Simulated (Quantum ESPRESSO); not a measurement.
# MnPt: orders under volume

Aim: follow moments and order energies of MnPt with volume.

Main program and level: Quantum ESPRESSO 7.5; PBE; plane waves with GBRV 1.5 PBE potentials, no spin-orbit coupling.

## Step 1: The structure

Symmetry: P4/mmm, No. 123, tetragonal system. The conventional cell has a = 2.830 Å, b = 2.830 Å, c = 3.660 Å, α = 90.00°, β = 90.00°, γ = 90.00°. Nearest to Mn lie 8 Pt at 2.71 Å and 4 Mn at 2.83 Å. Nearest to Pt lie 8 Mn at 2.71 Å and 4 Pt at 2.83 Å. Farther neighbours are not listed.

As a file:

```cif
data_structure
_symmetry_space_group_name_H-M 'P4/mmm'
_symmetry_Int_Tables_number 123
_cell_length_a 2.8300
_cell_length_b 2.8300
_cell_length_c 3.6600
_cell_angle_alpha 90.000
_cell_angle_beta 90.000
_cell_angle_gamma 90.000
_cell_volume 29.31
loop_
_atom_site_label
_atom_site_type_symbol
_atom_site_symmetry_multiplicity
_atom_site_Wyckoff_symbol
_atom_site_fract_x
_atom_site_fract_y
_atom_site_fract_z
_atom_site_occupancy
Mn1 Mn 1 a 0.00000 0.00000 0.00000 1
Pt1 Pt 1 d 0.50000 0.50000 0.50000 1
```

The cell comes from the Crystallography Open Database.

## Step 2: Volume 0.92, ferro +

All lengths scale alike; the factor is that of the volume. Atoms keep their fractional places. Seeded atoms are those given a starting moment.

pw.in

```
&CONTROL
  calculation = 'scf'
  prefix = 'pwscf'
  outdir = './tmp'
  pseudo_dir = './pseudo'
  disk_io = 'nowf'
  tprnfor = .true.
  tstress = .true.
/
&SYSTEM
  ibrav = 0
  nat = 2
  ntyp = 2
  ecutwfc = 40
  ecutrho = 280
  nbnd = 24
  occupations = 'smearing'
  smearing = 'fd'
  degauss = 0.00367493
  nspin = 2
  starting_magnetization(1) = 0.2333
  starting_magnetization(2) = 0
/
&ELECTRONS
  conv_thr = 4d-09
  electron_maxstep = 150
  mixing_beta = 0.3
/
ATOMIC_SPECIES
Mn     54.9380 mn_pbe_v1.5.uspp.F.UPF
Pt    195.0840 pt_pbe_v1.4.uspp.F.UPF
CELL_PARAMETERS angstrom
   2.7524263782    0.0000000000    0.0000000000
   0.0000000000    2.7524263782    0.0000000000
   0.0000000000    0.0000000000    3.5596751040
ATOMIC_POSITIONS crystal
Mn      0.0000000000    0.0000000000    0.0000000000
Pt      0.5000000000    0.5000000000    0.5000000000
K_POINTS automatic
10 10 10 0 0 0
```

Started as:

```console
OMP_NUM_THREADS=1 mpirun -n 2 pw.x -nk 2 -in pw.in > pw.out
```

Output:

```text
Program PWSCF v.7.5 starts

     Message from routine setup:
     using ibrav=0 with symmetry is DISCOURAGED, use correct ibrav instead

     K-points division:     npool     =       2
     Subspace diagonalization in iterative solution of the eigenvalue problem:

     bravais-lattice index     =            0
     lattice parameter (alat)  =       5.2013  a.u.
     unit-cell volume          =     181.9862 (a.u.)^3
     number of atoms/cell      =            2
     number of atomic types    =            2
     number of electrons       =        31.00
     number of Kohn-Sham states=           24
     kinetic-energy cutoff     =      40.0000  Ry
     charge density cutoff     =     280.0000  Ry
     scf convergence threshold =      4.0E-09
     mixing beta               =       0.3000
     number of iterations used =            8  plain     mixing
     Exchange-correlation=  SLA  PW   PBX  PBC
                           (   1   4   3   4   0   0   0)

     celldm(1)=   5.201332  celldm(2)=   0.000000  celldm(3)=   0.000000
     celldm(4)=   0.000000  celldm(5)=   0.000000  celldm(6)=   0.000000

     crystal axes: (cart. coord. in units of alat)
               a(1) = (   1.000000   0.000000   0.000000 )
               a(2) = (   0.000000   1.000000   0.000000 )
               a(3) = (   0.000000   0.000000   1.293286 )

     reciprocal axes: (cart. coord. in units 2 pi/alat)
               b(1) = (  1.000000  0.000000  0.000000 )
               b(2) = (  0.000000  1.000000  0.000000 )
               b(3) = (  0.000000  0.000000  0.773224 )

     PseudoPot. # 1 for Mn read from file:
     mn_pbe_v1.5.uspp.F.UPF
     Pseudo is Ultrasoft + core correction, Zval = 15.0

     PseudoPot. # 2 for Pt read from file:
     pt_pbe_v1.4.uspp.F.UPF
     Pseudo is Ultrasoft + core correction, Zval = 16.0

     atomic species   valence    mass     pseudopotential
     Mn               15.00    54.93800     Mn( 1.00)
     Pt               16.00   195.08400     Pt( 1.00)

     Starting magnetic structure
     atomic species   magnetization
     Mn              0.233
     Pt              0.000

     16 Sym. Ops., with inversion, found

   Cartesian axes

     site n.     atom                  positions (alat units)
         1        Mn     tau(   1) = (   0.0000000   0.0000000   0.0000000  )
         2        Pt     tau(   2) = (   0.5000000   0.5000000   0.6466431  )

     number of k points=   126  Fermi-Dirac smearing, width (Ry)=  0.0037

     Number of k-points >= 100: set verbosity='high' to print them.

     Dense  grid:    14411 G-vectors     FFT dimensions: (  27,  27,  36)

     Smooth grid:     6223 G-vectors     FFT dimensions: (  24,  24,  27)

     Check: negative core charge=   -0.000034
     Generating pointlists ...
     new r_m :   0.3953 (alat units)  2.0559 (a.u.) for type    1
     new r_m :   0.3953 (alat units)  2.0559 (a.u.) for type    2

     Initial potential from superposition of free atoms

     starting charge      29.9999, renormalised to      31.0000

     negative rho (up, down):  9.689E-02 9.711E-02
     Starting wfcs are   25 randomized atomic wfcs

     Self-consistent Calculation

     iteration #  1     ecut=    40.00 Ry     beta= 0.30
     Davidson diagonalization with overlap
     ethr =  1.00E-02,  avg # of iterations =  4.4

     negative rho (up, down):  9.179E-02 9.183E-02

     total energy              =    -421.63198035 Ry
     estimated scf accuracy    <       2.21293006 Ry

     total magnetization       =     2.31 Bohr mag/cell
     absolute magnetization    =     2.50 Bohr mag/cell

     iteration #  2     ecut=    40.00 Ry     beta= 0.30
     Davidson diagonalization with overlap
     ethr =  7.14E-03,  avg # of iterations =  2.0

     negative rho (up, down):  9.171E-02 9.131E-02

     total energy              =    -421.72066692 Ry
     estimated scf accuracy    <       0.91225866 Ry

     total magnetization       =     2.96 Bohr mag/cell
     absolute magnetization    =     2.99 Bohr mag/cell

     [... further iterations left out ...]

     iteration # 14     ecut=    40.00 Ry     beta= 0.30
     Davidson diagonalization with overlap
     ethr =  1.37E-10,  avg # of iterations =  1.7

     negative rho (up, down):  9.095E-02 8.692E-02

     total energy              =    -421.93798162 Ry
     estimated scf accuracy    <          6.9E-09 Ry

     total magnetization       =     3.97 Bohr mag/cell
     absolute magnetization    =     4.06 Bohr mag/cell

     iteration # 15     ecut=    40.00 Ry     beta= 0.30
     Davidson diagonalization with overlap
     ethr =  2.22E-11,  avg # of iterations =  2.0

     negative rho (up, down):  9.095E-02 8.691E-02

     Magnetic moment per site  (integrated on atomic sphere of radius R)
     atom   1 (R=0.395)  charge= 13.5873  magn=  3.5031
     atom   2 (R=0.395)  charge= 13.7141  magn=  0.3772

     End of self-consistent calculation

     Number of k-points >= 100: set verbosity='high' to print the bands.

     the Fermi energy is    21.0242 ev

!    total energy              =    -421.93798164 Ry
     estimated scf accuracy    <          8.8E-10 Ry
     smearing contrib. (-TS)   =      -0.00114497 Ry
     internal energy E=F+TS    =    -421.93683667 Ry

     The total energy is F=E-TS. E is the sum of the following terms:
     one-electron contribution =    -106.24848290 Ry
     hartree contribution      =      76.75931604 Ry
     xc contribution           =     -83.74633454 Ry
     ewald contribution        =    -308.70133527 Ry

     total magnetization       =     3.97 Bohr mag/cell
     absolute magnetization    =     4.06 Bohr mag/cell

     convergence has been achieved in  15 iterations

     negative rho (up, down):  9.095E-02 8.691E-02

     Forces acting on atoms (cartesian axes, Ry/au):

     atom    1 type  1   force =     0.00000000    0.00000000    0.00000000
     atom    2 type  2   force =     0.00000000    0.00000000    0.00000000

     Total force =     0.000000     Total SCF correction =     0.000000

     Computing stress (Cartesian axis) and pressure

     negative rho (up, down):  9.095E-02 8.691E-02
          total   stress  (Ry/bohr**3)                   (kbar)     P=      217.26
   0.00157597   0.00000000   0.00000000          231.83        0.00        0.00
   0.00000000   0.00157597   0.00000000            0.00      231.83        0.00
   0.00000000   0.00000000   0.00127870            0.00        0.00      188.10

=------------------------------------------------------------------------------=
   JOB DONE.
=------------------------------------------------------------------------------=
```

Run time: 41 s. Hardware: 2 MPI ranks of Arm Neoverse V2, shared host; peak memory 0.23 GiB.

Spin moment in the atom's sphere by atom:

| atom | spin moment in the atom's sphere (μB) |
| --- | --- |
| Mn1 | 3.50 |
| Pt2 | 0.38 |

Read from the output:

* smearing term TS: 0.01558 eV
* pressure: 21.73 GPa
* magnetization: 3.966 μB
* absolute magnetization: 4.056 μB
* final state: ferromagnetic

## Step 3: Volume 0.92, antiferro q=(1/2,1/2,0) +-

The wavevector q is in fractions of the reciprocal vectors of the crystal's primitive cell, as the cells of these inputs are built from it; moments change sign between cells as cos(2π q·R).

pw.in

```
&CONTROL
  calculation = 'scf'
  prefix = 'pwscf'
  outdir = './tmp'
  pseudo_dir = './pseudo'
  disk_io = 'nowf'
  tprnfor = .true.
  tstress = .true.
/
&SYSTEM
  ibrav = 0
  nat = 4
  ntyp = 3
  ecutwfc = 40
  ecutrho = 280
  nbnd = 41
  occupations = 'smearing'
  smearing = 'fd'
  degauss = 0.00367493
  nspin = 2
  starting_magnetization(1) = 0.2333
  starting_magnetization(2) = -0.2333
  starting_magnetization(3) = 0
/
&ELECTRONS
  conv_thr = 8d-09
  electron_maxstep = 150
  mixing_beta = 0.3
/
ATOMIC_SPECIES
Mn1    54.9380 mn_pbe_v1.5.uspp.F.UPF
Mn2    54.9380 mn_pbe_v1.5.uspp.F.UPF
Pt    195.0840 pt_pbe_v1.4.uspp.F.UPF
CELL_PARAMETERS angstrom
   5.5048527564    0.0000000000    0.0000000000
   2.7524263782    2.7524263782    0.0000000000
   0.0000000000    0.0000000000    3.5596751040
ATOMIC_POSITIONS crystal
Mn1     0.0000000000    0.0000000000    0.0000000000
Mn2     0.5000000000    0.0000000000    0.0000000000
Pt      0.0000000000    0.5000000000    0.5000000000
Pt      0.5000000000    0.5000000000    0.5000000000
K_POINTS automatic
5 10 10 0 0 0
```

Output:

```text
     [... lines left out ...]
Program PWSCF v.7.5 starts
     [... lines left out ...]
     number of atoms/cell      =            4
     [... lines left out ...]
     number of electrons       =        62.00
     number of Kohn-Sham states=           41
     kinetic-energy cutoff     =      40.0000  Ry
     charge density cutoff     =     280.0000  Ry
     scf convergence threshold =      8.0E-09
     [... lines left out ...]
     16 Sym. Ops., with inversion, found
     [... lines left out ...]
     number of k points=    72  Fermi-Dirac smearing, width (Ry)=  0.0037
     [... lines left out ...]
     iteration # 14     ecut=    40.00 Ry     beta= 0.30
     [... lines left out ...]
     Magnetic moment per site  (integrated on atomic sphere of radius R)
     atom   1 (R=0.198)  charge= 13.5722  magn=  3.5129
     atom   2 (R=0.198)  charge= 13.5722  magn= -3.5129
     atom   3 (R=0.198)  charge= 13.7192  magn=  0.0000
     atom   4 (R=0.198)  charge= 13.7192  magn=  0.0000
     [... lines left out ...]
     the Fermi energy is    21.4980 ev
!    total energy              =    -843.93541329 Ry
     estimated scf accuracy    <          3.1E-09 Ry
     smearing contrib. (-TS)   =      -0.00042100 Ry
     [... lines left out ...]
     total magnetization       =    -0.00 Bohr mag/cell
     absolute magnetization    =     7.47 Bohr mag/cell
     convergence has been achieved in  14 iterations
     [... lines left out ...]
     Total force =     0.000000     Total SCF correction =     0.000000
     [... lines left out ...]
          total   stress  (Ry/bohr**3)                   (kbar)     P=      175.54
     [... lines left out ...]
```

Wall time 1.7 min (2 MPI ranks); peak memory 0.37 GiB; 3.4 min of CPU time.

Spin moment in the atom's sphere by atom:

| atom | spin moment in the atom's sphere (μB) |
| --- | --- |
| Mn1 | 3.51 |
| Mn2 | -3.51 |
| Pt3 | 0.00 |
| Pt4 | 0.00 |

Numbers from this step:

```
smearing term TS       : 0.005728 eV
pressure               : 17.55 GPa
magnetization          : 0 μB
absolute magnetization : 7.474 μB
final state            : antiferromagnetic
```

## Step 4: Volume 0.92, no spin polarisation

pw.in

```
&CONTROL
  calculation = 'scf'
  prefix = 'pwscf'
  outdir = './tmp'
  pseudo_dir = './pseudo'
  disk_io = 'nowf'
  tprnfor = .true.
  tstress = .true.
/
&SYSTEM
  ibrav = 0
  nat = 2
  ntyp = 2
  ecutwfc = 40
  ecutrho = 280
  nbnd = 23
  occupations = 'smearing'
  smearing = 'fd'
  degauss = 0.00367493
/
&ELECTRONS
  conv_thr = 4d-09
  electron_maxstep = 150
  mixing_beta = 0.3
/
ATOMIC_SPECIES
Mn     54.9380 mn_pbe_v1.5.uspp.F.UPF
Pt    195.0840 pt_pbe_v1.4.uspp.F.UPF
CELL_PARAMETERS angstrom
   2.7524263782    0.0000000000    0.0000000000
   0.0000000000    2.7524263782    0.0000000000
   0.0000000000    0.0000000000    3.5596751040
ATOMIC_POSITIONS crystal
Mn      0.0000000000    0.0000000000    0.0000000000
Pt      0.5000000000    0.5000000000    0.5000000000
K_POINTS automatic
10 10 10 0 0 0
```

Output:

```text
     [... lines left out ...]
Program PWSCF v.7.5 starts
     [... lines left out ...]
     number of atoms/cell      =            2
     [... lines left out ...]
     number of electrons       =        31.00
     number of Kohn-Sham states=           23
     kinetic-energy cutoff     =      40.0000  Ry
     charge density cutoff     =     280.0000  Ry
     scf convergence threshold =      4.0E-09
     [... lines left out ...]
     16 Sym. Ops., with inversion, found
     [... lines left out ...]
     number of k points=   126  Fermi-Dirac smearing, width (Ry)=  0.0037
     [... lines left out ...]
     iteration # 12     ecut=    40.00 Ry     beta= 0.30
     [... lines left out ...]
     the Fermi energy is    20.8793 ev
!    total energy              =    -421.89478609 Ry
     estimated scf accuracy    <          4.0E-10 Ry
     smearing contrib. (-TS)   =      -0.00262657 Ry
     [... lines left out ...]
     convergence has been achieved in  12 iterations
     [... lines left out ...]
     Total force =     0.000000     Total SCF correction =     0.000000
     [... lines left out ...]
          total   stress  (Ry/bohr**3)                   (kbar)     P=      -54.00
     [... lines left out ...]
```

Run time: 16 s. Hardware: 2 MPI ranks; peak memory 0.18 GiB.

This step gave:

```yaml
smearing_term_ts: 0.03574 eV
pressure: -5.400 GPa
final_state: non-magnetic (no spin polarisation)
```

## Step 5: Volume 1.08, ferro +

pw.in: that of step 4 with these lines changed.

```diff
@@ -15,3 +15,3 @@
   ecutrho = 280
-  nbnd = 23
+  nbnd = 24
   occupations = 'smearing'
@@ -19,2 +19,5 @@
   degauss = 0.00367493
+  nspin = 2
+  starting_magnetization(1) = 0.2333
+  starting_magnetization(2) = 0
 /
@@ -29,5 +32,5 @@
 CELL_PARAMETERS angstrom
-   2.7524263782    0.0000000000    0.0000000000
-   0.0000000000    2.7524263782    0.0000000000
-   0.0000000000    0.0000000000    3.5596751040
+   2.9035391575    0.0000000000    0.0000000000
+   0.0000000000    2.9035391575    0.0000000000
+   0.0000000000    0.0000000000    3.7551071789
 ATOMIC_POSITIONS crystal
```

Output:

```text
     [... lines left out ...]
Program PWSCF v.7.5 starts
     [... lines left out ...]
     number of atoms/cell      =            2
     [... lines left out ...]
     number of electrons       =        31.00
     number of Kohn-Sham states=           24
     kinetic-energy cutoff     =      40.0000  Ry
     charge density cutoff     =     280.0000  Ry
     scf convergence threshold =      4.0E-09
     [... lines left out ...]
     16 Sym. Ops., with inversion, found
     [... lines left out ...]
     number of k points=   126  Fermi-Dirac smearing, width (Ry)=  0.0037
     [... lines left out ...]
     iteration # 13     ecut=    40.00 Ry     beta= 0.30
     [... lines left out ...]
     Magnetic moment per site  (integrated on atomic sphere of radius R)
     atom   1 (R=0.395)  charge= 13.6292  magn=  3.9240
     atom   2 (R=0.395)  charge= 14.0523  magn=  0.3608
     [... lines left out ...]
     the Fermi energy is    17.1844 ev
!    total energy              =    -421.95008752 Ry
     estimated scf accuracy    <          1.3E-09 Ry
     smearing contrib. (-TS)   =      -0.00044644 Ry
     [... lines left out ...]
     total magnetization       =     4.36 Bohr mag/cell
     absolute magnetization    =     4.47 Bohr mag/cell
     convergence has been achieved in  13 iterations
     [... lines left out ...]
     Total force =     0.000000     Total SCF correction =     0.000000
     [... lines left out ...]
          total   stress  (Ry/bohr**3)                   (kbar)     P=      -80.14
     [... lines left out ...]
```

Elapsed: 40 s, on 2 MPI ranks; peak memory 0.25 GiB.

Read from the output:

| Property | Result |
| --- | --- |
| smearing term TS | 0.006074 eV |
| pressure | -8.014 GPa |
| magnetization | 4.356 μB |
| absolute magnetization | 4.467 μB |
| final state | ferromagnetic |
| largest moment | 3.924 μB |

## Step 6: All points

The runs not shown differ from these in the moved quantity alone.

States, by row:

| volume | ferro + | antiferro q=(1/2,1/2,0) +- | no spin polarisation |
| --- | --- | --- | --- |
| 0.92 | ferromagnetic | antiferromagnetic | non-magnetic |
| 0.96 | ferromagnetic | antiferromagnetic | non-magnetic |
| 1 | ferromagnetic | antiferromagnetic | non-magnetic |
| 1.04 | ferromagnetic | antiferromagnetic | non-magnetic |
| 1.08 | ferromagnetic | antiferromagnetic | non-magnetic |

The largest site moment by volume:

| volume (factor) | ferro + (μB) | antiferro q=(1/2,1/2,0) +- (μB) |
| --- | --- | --- |
| 0.9200 | 3.50 | 3.51 |
| 0.9600 | 3.67 | 3.62 |
| 1.0000 | 3.77 | 3.72 |
| 1.0400 | 3.85 | 3.81 |
| 1.0800 | 3.92 | 3.89 |

Table of energy less that of the parallel start by volume; values in meV a seeded atom:

| volume (factor) | antiferro q=(1/2,1/2,0) +- | no spin polarisation |
| --- | --- | --- |
| 0.9200 | -404 | 588 |
| 0.9600 | -370 | 786 |
| 1.0000 | -335 | 976 |
| 1.0400 | -302 | 1156 |
| 1.0800 | -273 | 1324 |

Energy over the lowest against volume; values in meV an atom:

| volume (factor) | ferro + | antiferro q=(1/2,1/2,0) +- | no spin polarisation |
| --- | --- | --- | --- |
| 0.9200 | 263 | 61.0 | 557 |
| 0.9600 | 199 | 14.0 | 592 |
| 1.0000 | 167 | 0 | 655 |
| 1.0400 | 163 | 12.0 | 741 |
| 1.0800 | 181 | 44.4 | 843 |

## Step 7: Outcome

| Property | Result |
| --- | --- |
| moment, parallel start | 3.50 to 3.92 μB |
| states met from these starts | antiferromagnetic and ferromagnetic |

In words: The moment of the parallel start goes from 3.50 μB at 0.92 to 3.92 μB at 1.08. The net moment of the cell goes from 3.97 to 4.36 μB. The radius of the spheres follows the nearest distance, so part of the change of the site moments is the spheres'. The largest moment of the start antiferro q=(1/2,1/2,0) +- lies between 3.51 and 3.89 μB. The start antiferro q=(1/2,1/2,0) +- lies under the parallel one at every finished point, by 273 to 404 meV a seeded atom.

[Logs and program files are shortened in this print: banners, set-up blocks, solver, clock and traceback lines can be left out without a mark of their own.]

[Logs are printed without paths, hosts, clocks, repeated set-up lines and the standing remarks that a program may print on its own settings, such as how far it seeks lower states.]

[Hosts, paths, dates, database ids (printed as entryN), source tags and the programs' standing remarks are cut or masked in the printed files.]

[Where a cell is said to come from a database of computed structures, the database is the Materials Project.]
